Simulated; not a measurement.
# Quasiparticle gap of BiBr (P-1), part 2 of 2

Aim: the quasiparticle gap of BiBr (P-1), starting from LDA.

LDA, then G0W0 on it, plane waves, PAW. Known limits of the many-body steps: finite bands, screening cutoff and k mesh; no spin-orbit coupling in G0W0.

So far. Step 2 (The LDA band structure): Over mesh and path the gap is 0.551 eV, direct, at k = (0.000, -0.500, 0.500).

## (3) One-shot GW

G0W0 replaces the xc potential by a self-energy built once from the orbitals of the start. Levels are corrected in the window of bands that the input names, at points of the mesh.

This step: G0W0 on LDA, plane waves, PAW.

Contents of input.yaml:

```yaml
crystal:
  lattice:
    - [4.2504327707, 0.0, 0.0]
    - [-2.1208584987, 7.0090074324, 0.0]
    - [-2.1125146489, -0.6960063058, 19.7704046446]
  atoms:
    - { symbol: Bi, position: [0.17554725, 0.34800729, 0.00344024] }
    - { symbol: Bi, position: [0.82445275, 0.65199271, 0.99655976] }
    - { symbol: Bi, position: [0.67197691, 0.84734533, 0.49683472] }
    - { symbol: Bi, position: [0.05701877, 0.26624768, 0.85048388] }
    - { symbol: Bi, position: [0.94298123, 0.73375232, 0.14951612] }
    - { symbol: Bi, position: [0.32802309, 0.15265467, 0.50316528] }
    - { symbol: Bi, position: [0.72333676, 0.80208322, 0.65026118] }
    - { symbol: Bi, position: [0.27666324, 0.19791678, 0.34973882] }
    - { symbol: Br, position: [0.32600415, 0.46646631, 0.18428223] }
    - { symbol: Br, position: [0.07144875, 0.52433708, 0.6225725] }
    - { symbol: Br, position: [0.55952343, 0.00147823, 0.11579212] }
    - { symbol: Br, position: [0.44047657, 0.99852177, 0.88420788] }
    - { symbol: Br, position: [0.92855125, 0.47566292, 0.3774275] }
    - { symbol: Br, position: [0.37755265, 0.07719005, 0.68432542] }
    - { symbol: Br, position: [0.62244735, 0.92280995, 0.31567458] }
    - { symbol: Br, position: [0.67399585, 0.53353369, 0.81571777] }
kpoints:
  mp_grid: { grid: [6, 4, 2] }
hamiltonian:
  xc: lda
  pseudopotentials: { kind: paw, source: dft }
scf:
  occupations: { method: fixed }
gw:
  n_empty_bands: 783
  ecut_chi: 70.0
  qp_bands: [v4, c4]
  qp_kpoints: band_edges
  screening: { model: contour_deformation }
```

Launch:

```
$ dft run input.yaml --threads 16 --pin off --max-ram 82944MiB --backend cuda --events-out ev --progress --plain --runs-dir out --devices 1 --max-vram 78GiB
```

Numbers of over 12 decimals in the logs are rounded to 6 here.

Log:

```text
GPUs: using 1 of 1 available (devices: 1).
[...]
Crystal: 16 atoms, lattice volume = 588.986 Å³
Basis set: ecut = 680 eV, 23633 PW (Γ)
Bands: 192, of which v1, the nominal top of the filled ones, is band 160 counted from 1 (159 counted from 0)
Symmetry: 2 space group operations
[...]
k-points: 28 of 48
[...]
SCF iter   1: F=—  HF=-174505.282771 eV  |F-HF|=—  |Δ(HF+E_count)|=         —  Δρ=9.45e-2  dr2=3.15e2  ethr=3.10e-3  ⟨swp⟩=5.0  Hψ=16022  notcnv=0  defer=789
[...]
SCF iter   6: F=—  HF=-174467.404288 eV  |F-HF|=—  |Δ(HF+E_count)|=   2.97e-2  Δρ=9.45e-4  dr2=8.96e-3  ethr=3.76e-5  ⟨swp⟩=2.9  Hψ=7799  notcnv=0  defer=840
[...]
SCF iter  10: F=—  HF=-174467.402814 eV  |F-HF|=—  |Δ(HF+E_count)|=   2.09e-6  Δρ=1.43e-5  dr2=2.49e-6  ethr=6.21e-9  ⟨swp⟩=2.0  Hψ=8952  notcnv=0  defer=747
[...]
SCF iter  12: F=-174467.402814 eV  HF=-174467.402814 eV  |F-HF|=2.04e-8  |Δ(HF+E_count)|=   2.25e-8  Δρ=1.43e-6  dr2=3.56e-8  ethr=3.13e-11  ⟨swp⟩=14.3  Hψ=26487  notcnv=0
SCF 1 converged in 12 iterations: F = -174467.402814 eV  dr2 = 3.56e-8
[...]
NSCF: frozen V_eff on 28 k-points
[...]
SCF converged after 12 iterations
[...]
10   164      8.3477   -10.2529    -3.3002   -14.1938  0.7307     9.0054     8.9882  root
    11   157      6.1045   -15.1841     1.1825   -13.8632  0.7249     5.9649     5.9661  root
    11   158      6.1270   -15.2180     1.1902   -13.8928  0.7246     5.9908     5.9919  root
    11   159      6.3667   -14.5805     0.9861   -13.4760  0.7293     6.2475     6.2483  root
    11   160      6.4522   -14.7241     0.9589   -13.6542  0.7315     6.3406     6.3413  root
    11   161      8.2105    -9.9333    -3.1841   -13.7297  0.7391     8.8410     8.8229  root
    11   162      8.2576   -10.1017    -3.2409   -13.9747  0.7368     8.9085     8.8898  root
    11   163      8.3163   -10.0289    -3.3354   -14.0044  0.7328     8.9743     8.9564  root
    11   164      8.3269   -10.1874    -3.3308   -14.1599  0.7306     8.9870     8.9686  root
    12   157      6.0665   -14.9459     1.2248   -13.5802  0.7217     5.9244     5.9257  root
    12   158      6.1259   -15.1609     1.2327   -13.7949  0.7225     5.9915     5.9927  root
    12   159      6.2075   -15.0443     1.1308   -13.7642  0.7285     6.0568     6.0582  root
    12   160      6.2563   -15.0288     1.0962   -13.7938  0.7297     6.1164     6.1175  root
    12   161      8.1214    -9.6508    -3.1650   -13.4303  0.7452     8.7517     8.7359  root
    12   162      8.2548    -9.8965    -3.2756   -13.8124  0.7381     8.9104     8.8952  root
    12   163      8.3100    -9.8192    -3.3287   -13.7887  0.7362     8.9674     8.9508  root
    12   164      8.3377    -9.8292    -3.3536   -13.8204  0.7334     8.9931     8.9752  root
    13   157      6.0686   -14.9158     1.2175   -13.5583  0.7218     5.9273     5.9286  root
    13   158      6.1336   -15.4029     1.2874   -13.9755  0.7227     5.9924     5.9936  root
    13   159      6.2189   -15.2560     1.1725   -13.9300  0.7290     6.0641     6.0655  root
    13   160      6.2863   -15.0428     1.0929   -13.8113  0.7299     6.1466     6.1477  root
    13   161      8.1530    -9.6062    -3.2109   -13.4386  0.7438     8.7901     8.7745  root
    13   162      8.1798    -9.5553    -3.2153   -13.3883  0.7446     8.8147     8.7974  root
    13   163      8.2887    -9.9429    -3.3357   -13.9220  0.7334     8.9494     8.9321  root
    13   164      8.3649    -9.8886    -3.3713   -13.9059  0.7328     9.0288     9.0109  root
    20   157      5.6807   -16.5449     1.8526   -14.4593  0.7141     5.4434     5.4477  root
    20   158      5.8016   -16.0822     1.5935   -14.2914  0.7202     5.6016     5.6043  root
    20   159      5.9788   -14.8008     1.1551   -13.5069  0.7241     5.8386     5.8399  root
    20   160      6.0270   -14.8995     1.1320   -13.6225  0.7277     5.8807     5.8820  root
    20   161      8.0605    -9.1028    -3.1326   -12.7631  0.7520     8.6435     8.5882  root ?
    20   162      8.1663    -9.2708    -3.1439   -12.9413  0.7484     8.7472     8.6929  root ?
    20   163      8.3437    -9.5163    -3.1608   -13.2541  0.7443     8.9408     8.9207  root ?
    20   164      8.8164   -10.0446    -3.4449   -14.1682  0.7313     9.5082     9.4951  root
    21   157      5.6733   -16.2104     1.7600   -14.2293  0.7140     5.4485     5.4523  root
    21   158      5.7778   -16.0141     1.6195   -14.1889  0.7188     5.5691     5.5722  root
    21   159      5.9796   -14.8111     1.1641   -13.5036  0.7243     5.8349     5.8363  root
    21   160      6.0369   -15.1350     1.1771   -13.8144  0.7275     5.8922     5.8934  root
    21   161      8.0794    -9.1247    -3.1326   -12.7830  0.7508     8.6591     8.6051  root ?
    21   162      8.1518    -9.3490    -3.1520   -13.0315  0.7490     8.7407     8.6823  root ?
    21   163      8.4418    -9.5687    -3.2011   -13.3639  0.7416     9.0512     9.0360  root
    21   164      8.7082    -9.8702    -3.3602   -13.8764  0.7367     9.3710     9.3542  root
    26   157      5.5690   -14.8124     1.3617   -13.2710  0.7160     5.3868     5.3892  root *
    26   158      5.6158   -14.9687     1.3222   -13.4919  0.7177     5.4595     5.4612  root *
    26   159      5.6706   -15.2623     1.4194   -13.6578  0.7201     5.4830     5.4854  root *
    26   160      5.8409   -15.3881     1.3293   -13.8908  0.7248     5.6712     5.6730  root *
    26   161      8.4666    -9.3855    -3.2596   -13.2510  0.7445     9.0901     9.0725  root *
    26   162      8.7212    -9.5491    -3.3563   -13.5293  0.7369     9.3608     9.3450  root *
    26   163      8.7879    -9.6961    -3.4202   -13.7694  0.7343     9.4577     9.4410  root *
    26   164      8.9012    -9.9602    -3.4510   -14.0738  0.7312     9.5813     9.5636  root *
    27   157      5.5550   -14.9600     1.3944   -13.3914  0.7155     5.3785     5.3808  root
    27   158      5.5756   -14.7851     1.3748   -13.2274  0.7155     5.3902     5.3928  root
    27   159      5.7826   -15.4397     1.3534   -13.9219  0.7239     5.6165     5.6183  root
    27   160      5.7979   -15.3257     1.3379   -13.8178  0.7236     5.6260     5.6279  root
    27   161      8.5236    -9.4174    -3.3056   -13.3458  0.7427     9.1617     9.1465  root
    27   162      8.6040    -9.5374    -3.2822   -13.4284  0.7410     9.2291     9.2129  root
    27   163      8.8174    -9.7063    -3.4217   -13.7802  0.7342     9.4862     9.4696  root
    27   164      8.9400    -9.9916    -3.4903   -14.1530  0.7283     9.6286     9.6111  root
```

It took 7.1 min on 1 × NVIDIA GB200 (shared by 2 runs) with 16 threads of Arm Neoverse V2, shared host; peak memory 17 GiB; 17 min of CPU time.

This step gave:

| Property | Result |
| --- | --- |
| bands summed | 943 |
| RPA ε∞ on this mesh (eigenvalues) | 6.828, 9.105, 13.82 |
| plane waves in the screening matrix | 767 |
| q-points in the mesh | 48 |
| G0W0 gap over the corrected points | 1.156 eV |
| k of the valence top | 0, -0.5, -0.5 |
| k of the conduction bottom | 0, -0.5, -0.5 |
| starting gap on the mesh | 0.5536 eV |
| Z at the valence top | 0.7340 |
| Z at the conduction bottom | 0.7541 |
| least direct G0W0 gap over the corrected points | 1.156 eV |

Over 18 of 28 irreducible mesh points the G0W0 gap is 1.156 eV, direct, at k = (0.000, -0.500, -0.500). The LDA gap of this run on the mesh is 0.554 eV. The two states that bound the G0W0 gap lie that far apart at the start, so the correction of the gap is 1.156 − 0.554 = +0.602 eV. The start of this run differs from the step before in files (soft_2 PAW and hard PAW) and plane-wave cutoff (420 eV and 680 eV). The program's warnings for this run: eigensolver not converged; metallic iterate. The program marks 18 of the 144 corrected levels as in doubt (Σc rises), among them the conduction bottom.

Labels follow the order of the start: v1 is the top filled band, c1 the lowest empty one; levels that stay degenerate share a row, the window can cut a multiplet, doubted levels are not marked in this list, bands outside the window were not corrected, and the list may be a part of the corrected levels. The levels before and after the correction (eV, zero at the valence-band top of each column):

```tsv
	conduction bottom	valence top
Kohn-Sham	0.55	0.00
G0W0	1.16	0.00
```

```tsv
	level	occupation	energy (eV)
Kohn-Sham	(0 -0.5 -0.5) v4	2	-0.158
Kohn-Sham	(0 -0.5 -0.5) v3	2	-0.114
Kohn-Sham	(0 -0.5 -0.5) v2	2	-0.062
Kohn-Sham	(0 -0.5 -0.5) v1	2	0.000
Kohn-Sham	(0 -0.5 -0.5) c1	0	0.554
Kohn-Sham	(0 -0.5 -0.5) c2	0	0.578
Kohn-Sham	(0 -0.5 -0.5) c3	0	0.951
Kohn-Sham	(0 -0.5 -0.5) c4	0	0.975
G0W0	(0 -0.5 -0.5) v4	2	-0.173
G0W0	(0 -0.5 -0.5) v3	2	-0.125
G0W0	(0 -0.5 -0.5) v2	2	-0.077
G0W0	(0 -0.5 -0.5) v1	2	0.000
G0W0	(0 -0.5 -0.5) c1	0	1.156
G0W0	(0 -0.5 -0.5) c2	0	1.183
G0W0	(0 -0.5 -0.5) c3	0	1.555
G0W0	(0 -0.5 -0.5) c4	0	1.584
```

The parts of the quasiparticle energy for the two states that bound the G0W0 gap, in eV on the run's own scale (QP = start + Σx + Σc − Vxc, with Σc at the quasiparticle energy):

```tsv
edge	k	band	start	Σx	Σc	Vxc	Z	QP
valence top	(0.000, -0.500, -0.500)	160	6.688	−14.517	0.777	−13.664	0.734	6.612
conduction bottom	(0.000, -0.500, -0.500)	161	7.242	−9.278	−2.992	−12.797	0.754	7.768
```

## (4) Side by side

Each gap is the least one over the points named; times are wall times on shared hosts, not benchmarks. A G0W0 time includes the run's own self-consistent start. Rows marked ? have an edge level that the program doubts. Symmetry makes (0.000, -0.500, 0.500) and (0.000, -0.500, -0.500) one point.

```tsv
level	mesh	files, cutoff	bands summed, screening	points	gap (eV)	valence top	conduction bottom	least direct gap (eV)	time
LDA	6×4×2	soft_2 PAW, 420 eV	-	mesh and path	0.551	(0.000, -0.500, 0.500)	(0.000, -0.500, 0.500)	0.551	2.1 s
G0W0@LDA?	6×4×2	hard PAW, 680 eV	943, 70 eV	18 of 28 irreducible mesh points	1.156	(0.000, -0.500, -0.500)	(0.000, -0.500, -0.500)	1.156	7.1 min
```

## (5) Summary of results

```json
{
 "LDA gap over mesh and path": "0.551 eV, direct, at k = (0.000, -0.500, 0.500)",
 "G0W0@LDA gap over 18 of 28 irreducible mesh points": "1.156 eV, direct, at k = (0.000, -0.500, -0.500)",
 "GW settings": "6×4×2 mesh, 783 empty bands, screening to 70 eV, hard PAW files",
 "known limits": "finite bands, screening cutoff and k mesh; no spin-orbit coupling in G0W0"
}
```

Over 18 of 28 irreducible mesh points the G0W0 gap is 1.156 eV, direct, at k = (0.000, -0.500, -0.500). The LDA gap of this run on the mesh is 0.554 eV. The two states that bound the G0W0 gap lie that far apart at the start, so the correction of the gap is 1.156 − 0.554 = +0.602 eV. The valence state moves by 6.612 − 6.688 = −0.076 eV and the conduction state by 7.768 − 7.242 = +0.526 eV, on the run's own scale; how far single levels stand from their limit in bands is not shown. Both edges that LDA shows over mesh and path lie at k points where levels were corrected. Levels at other points were not corrected, so a lower G0W0 gap elsewhere in the zone is not ruled out. No second run with other bands and screening cutoff is shown, so the distance to the basis limit is not known. For the G0W0 step: the program's warnings for this run: eigensolver not converged; metallic iterate. The program marks 18 of the 144 corrected levels as in doubt (Σc rises), among them the conduction bottom. The G0W0 runs are scalar-relativistic; no run with spin-orbit coupling is shown, so its effect in this cell, which holds Bi, is not known. No pair of G0W0 runs that differ in the mesh alone is shown (6×4×2 is a supercell whose nearest images lie 26 Å apart), so the error from the mesh is not known here. G0W0 is shown with one set of atomic data (hard PAW), so the error from the files is not known here.

[Paths, hosts, dates, memory and timing lines, banners, echoed tables and standing remarks are left out of the program output.]

[Logs are printed without paths, hosts, clocks, repeated set-up lines and the standing remarks that a program may print on its own settings, such as how far it seeks lower states.]

[Runs of the session that timed out or met a known fault of the program may be left out.]

[Cells called generated may have been cut or substituted from an entry of the Crystallography Open Database or the Materials Project.]

[Hosts, paths, dates, database ids (printed as entryN), source tags and the programs' standing remarks are cut or masked in the printed files.]

[Where an RPA ε∞ is given, it is that of the G0W0 mesh and is not shown converged in it. Names of k-points follow the symmetry that the program found, which can be lower than the space group named. Band edges on a path are those of the sampled points; other points can move an edge, and change direct to indirect where valleys lie close.]

[Hybrid gaps are those of their k-mesh and are not shown converged in it.]
